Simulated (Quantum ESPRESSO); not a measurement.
# Magnetic state of NiPSe3 from several starts

Aim: find out which collinear order of NiPSe3 costs least.

Method: PBEsol with U = 6 eV on Ni d (ortho-atomic projectors); plane waves with GBRV 1.5 PBEsol potentials, no spin-orbit coupling, in Quantum ESPRESSO 7.5.

## Step 1: The structure

Symmetry: C2/m, No. 12, monoclinic system. Conventional cell: a = 6.160 Å, b = 10.677 Å, c = 6.932 Å, α = 90.00°, β = 107.18°, γ = 90.00°. Ni has 6 Se at 2.50 to 2.51 Å nearest. Nearest to P lie 1 P at 2.24 Å and 3 Se at 2.25 Å. Se has 1 P at 2.25 Å and 2 Ni at 2.50 Å nearest. Nearest to Se lie 1 P at 2.25 Å and 2 Ni at 2.50 to 2.51 Å. Farther neighbours and most contacts between anions are not listed.

Structure file:

```cif
data_structure
_symmetry_space_group_name_H-M 'P 1'
_symmetry_Int_Tables_number 1
_cell_length_a 6.1633
_cell_length_b 6.1633
_cell_length_c 6.9323
_cell_angle_alpha 98.488
_cell_angle_beta 98.488
_cell_angle_gamma 120.031
_cell_volume 217.81
loop_
_atom_site_label
_atom_site_type_symbol
_atom_site_fract_x
_atom_site_fract_y
_atom_site_fract_z
_atom_site_occupancy
Ni1 Ni 0.33335 0.66665 0.00000 1
Ni2 Ni 0.66665 0.33335 0.00000 1
P3 P 0.94359 0.94359 0.83080 1
P4 P 0.05641 0.05641 0.16920 1
Se5 Se 0.28155 0.28155 0.76885 1
Se6 Se 0.71845 0.71845 0.23115 1
Se7 Se 0.92276 0.56445 0.76895 1
Se8 Se 0.56445 0.92276 0.76895 1
Se9 Se 0.07724 0.43555 0.23105 1
Se10 Se 0.43555 0.07724 0.23105 1
```

The cell comes from Materials Project 2023-11-01, a database of computed structures, and need not be the stable phase.

## Step 2: Start 1: ferro ++

The signs are those of the starting moments on the seeded atoms, the atoms that are given a moment.

File pw.in:

```
&CONTROL
  calculation = 'scf'
  prefix = 'pwscf'
  outdir = './tmp'
  pseudo_dir = './pseudo'
  disk_io = 'nowf'
/
&SYSTEM
  ibrav = 0
  celldm(1) = 8
  nat = 10
  ntyp = 3
  ecutwfc = 40
  ecutrho = 280
  nbnd = 57
  occupations = 'smearing'
  smearing = 'fd'
  degauss = 0.00367493
  nspin = 2
  starting_magnetization(1) = 0.1111
  starting_magnetization(2) = 0
  starting_magnetization(3) = 0
/
&ELECTRONS
  conv_thr = 2d-08
  electron_maxstep = 150
  mixing_beta = 0.3
/
ATOMIC_SPECIES
Ni     58.6934 ni_pbesol_v1.4.uspp.F.UPF
P      30.9738 p_pbesol_v1.5.uspp.F.UPF
Se     78.9710 se_pbesol_v1.uspp.F.UPF
CELL_PARAMETERS alat
   0.7275873130345   -1.2610132980997    0.0000000000000
   0.7275873130345    1.2610132980997    0.0000000000000
  -0.4836572129840    0.0000000000000    1.5644662278394
ATOMIC_POSITIONS crystal
Ni      0.3333510000    0.6666490000    0.0000000000
Ni      0.6666490000    0.3333510000    0.0000000000
P       0.9435870000    0.9435870000    0.8307960000
P       0.0564130000    0.0564130000    0.1692040000
Se      0.2815500000    0.2815500000    0.7688510000
Se      0.7184500000    0.7184500000    0.2311490000
Se      0.9227560000    0.5644540000    0.7689520000
Se      0.5644540000    0.9227560000    0.7689520000
Se      0.0772440000    0.4355460000    0.2310480000
Se      0.4355460000    0.0772440000    0.2310480000
K_POINTS automatic
4 4 4 0 0 0
HUBBARD {ortho-atomic}
U Ni-3d 6.0000
```

Launch:

```bash
$ OMP_NUM_THREADS=1 mpirun -n 4 pw.x -nk 4 -in pw.in > pw.out
```

What it wrote:

```text
Program PWSCF v.7.5 starts

     Message from routine setup:
     using ibrav=0 with symmetry is DISCOURAGED, use correct ibrav instead

     K-points division:     npool     =       4
     Subspace diagonalization in iterative solution of the eigenvalue problem:

     G-vector sticks info
     --------------------
     sticks:   dense  smooth     PW     G-vecs:    dense   smooth      PW
     Sum        2603    1503    451               116123    50317    8517

     Using Slab Decomposition

     bravais-lattice index     =            0
     lattice parameter (alat)  =       8.0000  a.u.
     unit-cell volume          =    1469.8429 (a.u.)^3
     number of atoms/cell      =           10
     number of atomic types    =            3
     number of electrons       =        82.00
     number of Kohn-Sham states=           57
     kinetic-energy cutoff     =      40.0000  Ry
     charge density cutoff     =     280.0000  Ry
     scf convergence threshold =      2.0E-08
     mixing beta               =       0.3000
     number of iterations used =            8  plain     mixing
     Exchange-correlation= SLA  PW   PSX  PSC
                           (   1   4  10   8   0   0   0)
     Hubbard projectors: ortho-atomic
     Hubbard parameters of DFT+U (Dudarev formulation) in eV:
     U(Ni-3d) =  6.0000

     Internal variables: lda_plus_u =T, lda_plus_u_kind = 0

     Internal variables: orbital_resolved =F, hub_pot_fix =F, apply_U = F

     celldm(1)=   8.000000  celldm(2)=   0.000000  celldm(3)=   0.000000
     celldm(4)=   0.000000  celldm(5)=   0.000000  celldm(6)=   0.000000

     crystal axes: (cart. coord. in units of alat)
               a(1) = (   0.727587  -1.261013   0.000000 )
               a(2) = (   0.727587   1.261013   0.000000 )
               a(3) = (  -0.483657   0.000000   1.564466 )

     reciprocal axes: (cart. coord. in units 2 pi/alat)
               b(1) = (  0.687203 -0.396507  0.212450 )
               b(2) = (  0.687203  0.396507  0.212450 )
               b(3) = ( -0.000000  0.000000  0.639196 )

     PseudoPot. # 1 for Ni read from file:
     ni_pbesol_v1.4.uspp.F.UPF
     Pseudo is Ultrasoft + core correction, Zval = 18.0
     Generated by new atomic code, or converted to UPF format
     Using radial grid of  865 points,  6 beta functions with:
                l(1) =   0
                l(2) =   0
                l(3) =   1
                l(4) =   1
                l(5) =   2
                l(6) =   2
     Q(r) pseudized with 10 coefficients,  rinner =    0.980   0.980   0.980
                                                       0.980   0.980

     PseudoPot. # 2 for P  read from file:
     p_pbesol_v1.5.uspp.F.UPF
     Pseudo is Ultrasoft + core correction, Zval =  5.0
     Generated by new atomic code, or converted to UPF format
     Using radial grid of  903 points,  6 beta functions with:
                l(1) =   0
                l(2) =   0
                l(3) =   1
                l(4) =   1
                l(5) =   2
                l(6) =   2
     Q(r) pseudized with  8 coefficients,  rinner =    1.300   1.300   1.300
                                                       1.300   1.300

     PseudoPot. # 3 for Se read from file:
     se_pbesol_v1.uspp.F.UPF
     Pseudo is Ultrasoft + core correction, Zval =  6.0
     Generated by new atomic code, or converted to UPF format
     Using radial grid of  877 points,  6 beta functions with:
                l(1) =   0
                l(2) =   0
                l(3) =   1
                l(4) =   1
                l(5) =   2
                l(6) =   2
     Q(r) pseudized with  8 coefficients,  rinner =    1.300   1.300   1.300
                                                       1.300   1.300

     atomic species   valence    mass     pseudopotential
     Ni               18.00    58.69340     Ni( 1.00)
     P                 5.00    30.97380     P ( 1.00)
     Se                6.00    78.97100     Se( 1.00)

     Starting magnetic structure
     atomic species   magnetization
     Ni              0.111
     P               0.000
     Se              0.000

      4 Sym. Ops., with inversion, found

   Cartesian axes

     site n.     atom                  positions (alat units)
         1        Ni     tau(   1) = (   0.7275873   0.4202932   0.0000000  )
         2        Ni     tau(   2) = (   0.7275873  -0.4202932   0.0000000  )
         3        P      tau(   3) = (   0.9712634   0.0000000   1.2997523  )
         4        P      tau(   4) = (   0.0002540  -0.0000000   0.2647139  )
         5        Se     tau(   5) = (   0.0378441   0.0000000   1.2028414  )
         6        Se     tau(   6) = (   0.9336733   0.0000000   0.3616248  )
         7        Se     tau(   7) = (   0.7101659  -0.4518236   1.2029994  )
         8        Se     tau(   8) = (   0.7101659   0.4518236   1.2029994  )
         9        Se     tau(   9) = (   0.2613515   0.4518236   0.3614668  )
        10        Se     tau(  10) = (   0.2613515  -0.4518236   0.3614668  )

     number of k points=    24  Fermi-Dirac smearing, width (Ry)=  0.0037
                       cart. coord. in units 2pi/alat
        k(    1) = (   0.0000000   0.0000000   0.0000000), wk =   0.0156250
        k(    2) = (   0.0000000   0.0000000   0.1597989), wk =   0.0312500
        k(    3) = (   0.0000000   0.0000000  -0.3195978), wk =   0.0156250
        k(    4) = (   0.1718007   0.0991266   0.0531125), wk =   0.0625000
        k(    5) = (   0.1718007   0.0991266   0.2129114), wk =   0.0625000
        [... 19 further k-points ...]

     Dense  grid:   116123 G-vectors     FFT dimensions: (  64,  64,  72)

     Smooth grid:    50317 G-vectors     FFT dimensions: (  48,  48,  54)

     Check: negative core charge=   -0.000002
     Generating pointlists ...
     new r_m :   0.2437 (alat units)  1.9496 (a.u.) for type    1
     new r_m :   0.2184 (alat units)  1.7471 (a.u.) for type    2
     new r_m :   0.2189 (alat units)  1.7512 (a.u.) for type    3

     Initial potential from superposition of free atoms

     starting charge      77.9993, renormalised to      82.0000

     STARTING HUBBARD OCCUPATIONS:

     =================== HUBBARD OCCUPATIONS ===================
     ------------------------ ATOM    1 ------------------------
     Tr[ns(  1)] (up, down, total) =   5.00000  3.00000  8.00000
     Atomic magnetic moment for atom   1 =   2.00000
     [... lines left out ...]
     ------------------------ ATOM    2 ------------------------
     Tr[ns(  2)] (up, down, total) =   5.00000  3.00000  8.00000
     Atomic magnetic moment for atom   2 =   2.00000
     [... lines left out ...]
     Number of occupied Hubbard levels =   16.0000

     Atomic wfc used for Hubbard projectors are orthogonalized

     Starting wfcs are   58 randomized atomic wfcs

     Self-consistent Calculation

     iteration #  1     ecut=    40.00 Ry     beta= 0.30
     Davidson diagonalization with overlap
     ethr =  1.00E-02,  avg # of iterations =  4.7

     =================== HUBBARD OCCUPATIONS ===================
     ------------------------ ATOM    1 ------------------------
     Tr[ns(  1)] (up, down, total) =   4.35180  0.86901  5.22081
     Atomic magnetic moment for atom   1 =   3.48280
     [... lines left out ...]
     ------------------------ ATOM    2 ------------------------
     Tr[ns(  2)] (up, down, total) =   4.35180  0.86901  5.22081
     Atomic magnetic moment for atom   2 =   3.48280
     [... lines left out ...]
     Number of occupied Hubbard levels =   10.4416

     total energy              =    -967.53122427 Ry
     estimated scf accuracy    <      27.01607413 Ry

     total magnetization       =     7.17 Bohr mag/cell
     absolute magnetization    =     7.63 Bohr mag/cell

     iteration #  2     ecut=    40.00 Ry     beta= 0.30
     Davidson diagonalization with overlap
     ethr =  1.00E-02,  avg # of iterations =  3.0

     total energy              =    -975.04579414 Ry
     estimated scf accuracy    <      27.34428820 Ry

     total magnetization       =     0.50 Bohr mag/cell
     absolute magnetization    =     0.52 Bohr mag/cell

     iteration #  3     ecut=    40.00 Ry     beta= 0.30
     Davidson diagonalization with overlap
     ethr =  1.00E-02,  avg # of iterations =  2.0

     total energy              =    -975.83246997 Ry
     estimated scf accuracy    <       4.52868075 Ry

     total magnetization       =     2.47 Bohr mag/cell
     absolute magnetization    =     2.55 Bohr mag/cell

     [... further iterations left out ...]

     iteration # 16     ecut=    40.00 Ry     beta= 0.30
     Davidson diagonalization with overlap
     ethr =  1.09E-08,  avg # of iterations =  2.9

     total energy              =    -976.73417065 Ry
     estimated scf accuracy    <       0.00000013 Ry

     total magnetization       =     4.00 Bohr mag/cell
     absolute magnetization    =     4.14 Bohr mag/cell

     iteration # 17     ecut=    40.00 Ry     beta= 0.30
     Davidson diagonalization with overlap
     ethr =  1.61E-10,  avg # of iterations =  6.5

     total energy              =    -976.73417127 Ry
     estimated scf accuracy    <       0.00000008 Ry

     total magnetization       =     4.00 Bohr mag/cell
     absolute magnetization    =     4.14 Bohr mag/cell

     iteration # 18     ecut=    40.00 Ry     beta= 0.30
     Davidson diagonalization with overlap
     ethr =  9.56E-11,  avg # of iterations =  1.6

     total energy              =    -976.73417152 Ry
     estimated scf accuracy    <       0.00000005 Ry

     total magnetization       =     4.00 Bohr mag/cell
     absolute magnetization    =     4.14 Bohr mag/cell

     iteration # 19     ecut=    40.00 Ry     beta= 0.30
     Davidson diagonalization with overlap
     ethr =  6.21E-11,  avg # of iterations =  1.1

     Magnetic moment per site  (integrated on atomic sphere of radius R)
     atom   1 (R=0.244)  charge= 16.5512  magn=  1.4094
     atom   2 (R=0.244)  charge= 16.5512  magn=  1.4094
     atom   3 (R=0.218)  charge=  2.5123  magn=  0.0251
     atom   4 (R=0.218)  charge=  2.5123  magn=  0.0251
     atom   5 (R=0.219)  charge=  2.9958  magn=  0.0862
     atom   6 (R=0.219)  charge=  2.9958  magn=  0.0862
     atom   7 (R=0.219)  charge=  2.9950  magn=  0.0865
     atom   8 (R=0.219)  charge=  2.9950  magn=  0.0865
     atom   9 (R=0.219)  charge=  2.9950  magn=  0.0865
     atom  10 (R=0.219)  charge=  2.9950  magn=  0.0865

     End of self-consistent calculation

     =================== HUBBARD OCCUPATIONS ===================
     ------------------------ ATOM    1 ------------------------
     Tr[ns(  1)] (up, down, total) =   4.93741  3.54315  8.48055
     Atomic magnetic moment for atom   1 =   1.39426
     [... lines left out ...]
     ------------------------ ATOM    2 ------------------------
     Tr[ns(  2)] (up, down, total) =   4.93741  3.54315  8.48055
     Atomic magnetic moment for atom   2 =   1.39426
     [... lines left out ...]
     Number of occupied Hubbard levels =   16.9611

     [... lines left out ...]
     the Fermi energy is     7.0187 ev

!    total energy              =    -976.73417173 Ry
     estimated scf accuracy    <       0.00000002 Ry
     smearing contrib. (-TS)   =      -0.00001152 Ry
     internal energy E=F+TS    =    -976.73416020 Ry

     The total energy is F=E-TS. E is the sum of the following terms:
     one-electron contribution =    -802.91942237 Ry
     hartree contribution      =     433.32927220 Ry
     xc contribution           =    -258.68626499 Ry
     ewald contribution        =    -348.70158704 Ry
     Hubbard energy            =       0.24384201 Ry

     total magnetization       =     4.00 Bohr mag/cell
     absolute magnetization    =     4.14 Bohr mag/cell

     convergence has been achieved in  19 iterations

=------------------------------------------------------------------------------=
   JOB DONE.
=------------------------------------------------------------------------------=
```

Run time: 2.5 min. Hardware: 4 MPI ranks of Intel Xeon Platinum 8488C (Sapphire Rapids), shared host; peak memory 1.2 GiB.

Spin moment in the atom's sphere by atom:

| atom | spin moment in the atom's sphere (μB) |
| --- | --- |
| Ni1 | 1.41 |
| Ni2 | 1.41 |
| P3 | 0.03 |
| P4 | 0.03 |
| Se5 | 0.09 |
| Se6 | 0.09 |
| Se7 | 0.09 |
| Se8 | 0.09 |
| Se9 | 0.09 |
| Se10 | 0.09 |

Read from the output:

| Item | Value |
| --- | --- |
| smearing term TS | 1.57e-4 eV |
| magnetization | 4 μB |
| absolute magnetization | 4.136 μB |
| final state | ferromagnetic |

Spin density in the ac plane of the conventional cell at fractional y = 0.000, with atoms of P and Se within 0.2 Å of it.

Values in units of 1e-2 e/Å³, 10 rows by 16 columns, each cell a mean:
```
 0.4  0.2  0.4  1.0  1.8  1.9  1.1  0.3 -0.1 -0.1  0.0  0.1  0.1  0.2  0.3  0.4
 0.1  0.0  0.8  2.4  3.5  2.8  2.7  1.2  0.3  0.1  0.2  0.3  0.5  0.6  0.4  0.5
 0.8  0.4  0.9  0.8  4.4  1.1  1.0  0.7  0.3  0.3  0.4  0.6  0.9  1.5  1.9  1.6
 0.7  0.8  1.2  1.0  0.4  0.2  0.2  0.2  0.2  0.3  0.3  0.4  0.6  0.9  1.0  0.9
 0.3  0.4  0.4  0.3  0.2  0.1  0.1  0.1  0.1  0.1  0.1  0.2  0.2  0.3  0.3  0.3
 0.4  0.4  0.4  0.3  0.2  0.2  0.2  0.1  0.1  0.1  0.1  0.2  0.4  0.5  0.5  0.4
 1.0  1.4  1.3  0.9  0.6  0.4  0.3  0.3  0.2  0.2  0.2  0.2  0.7  1.3  1.0  0.8
 1.0  1.5  1.4  1.0  0.7  0.5  0.3  0.3  0.6  1.3  0.8  5.0  2.2  0.9  0.4  0.3
 0.4  0.5  0.5  0.4  0.3  0.2  0.1  0.1  0.6  2.0  3.2  3.3  3.1  1.4  0.3  0.0
 0.4  0.3  0.2  0.1  0.1  0.1  0.0 -0.1  0.0  0.3  0.9  1.2  0.8  0.4  0.2  0.3
```
Columns run along a (6.2 Å), rows up along c (6.9 Å), edges of the conventional cell, whose origin can differ from the input's. Atoms in or near the plane, at fractional coordinates: P at (0.94, 0.83), P at (0.06, 0.17), Se at (0.28, 0.77), Se at (0.72, 0.23).

Valence density in the ac plane of the conventional cell at fractional y = 0.000, with atoms of P and Se within 0.2 Å of it. It is the smooth field of the valence electrons, not physical close to the nuclei.

Values in e/Å³, 10 rows by 16 columns, each cell a mean:
```
0.7 0.5 0.3 0.3 0.3 0.4 0.4 0.2 0.1 0.1 0.1 0.1 0.1 0.3 0.5 0.7
0.5 0.7 0.7 0.7 0.7 0.6 0.7 0.4 0.1 0.1 0.1 0.1 0.3 0.5 0.5 0.9
0.6 0.6 0.7 0.5 1.3 0.7 0.6 0.3 0.1 0.0 0.1 0.1 0.3 0.5 0.4 0.5
0.2 0.2 0.4 0.6 0.6 0.5 0.2 0.1 0.0 0.0 0.0 0.1 0.1 0.1 0.2 0.2
0.0 0.1 0.1 0.1 0.1 0.1 0.0 0.0 0.0 0.0 0.0 0.0 0.0 0.0 0.0 0.0
0.0 0.0 0.0 0.0 0.0 0.0 0.0 0.0 0.0 0.0 0.1 0.1 0.2 0.2 0.1 0.1
0.2 0.2 0.2 0.2 0.1 0.1 0.0 0.0 0.1 0.2 0.5 0.7 0.7 0.7 0.4 0.2
0.5 0.5 0.5 0.4 0.2 0.1 0.1 0.1 0.2 0.6 0.5 1.5 0.7 0.8 0.7 0.7
0.6 0.7 0.5 0.3 0.1 0.1 0.1 0.1 0.3 0.6 0.7 0.6 0.6 0.6 0.6 0.7
0.8 0.6 0.3 0.1 0.1 0.1 0.1 0.1 0.2 0.2 0.3 0.2 0.2 0.2 0.4 0.7
```
Columns run along a (6.2 Å), rows up along c (6.9 Å), edges of the conventional cell, whose origin can differ from the input's. Atoms in or near the plane, at fractional coordinates: P at (0.94, 0.83), P at (0.06, 0.17), Se at (0.28, 0.77), Se at (0.72, 0.23).

(Continued in part 2 of 2.)

[Logs and program files are shortened in this print: banners, set-up blocks, solver, clock and traceback lines can be left out without a mark of their own.]

[Logs are printed without paths, hosts, clocks, repeated set-up lines and the standing remarks that a program may print on its own settings, such as how far it seeks lower states.]

[Hosts, paths, dates, database ids (printed as entryN), source tags and the programs' standing remarks are cut or masked in the printed files.]

[Where a cell is said to come from a database of computed structures, the database is the Materials Project.]
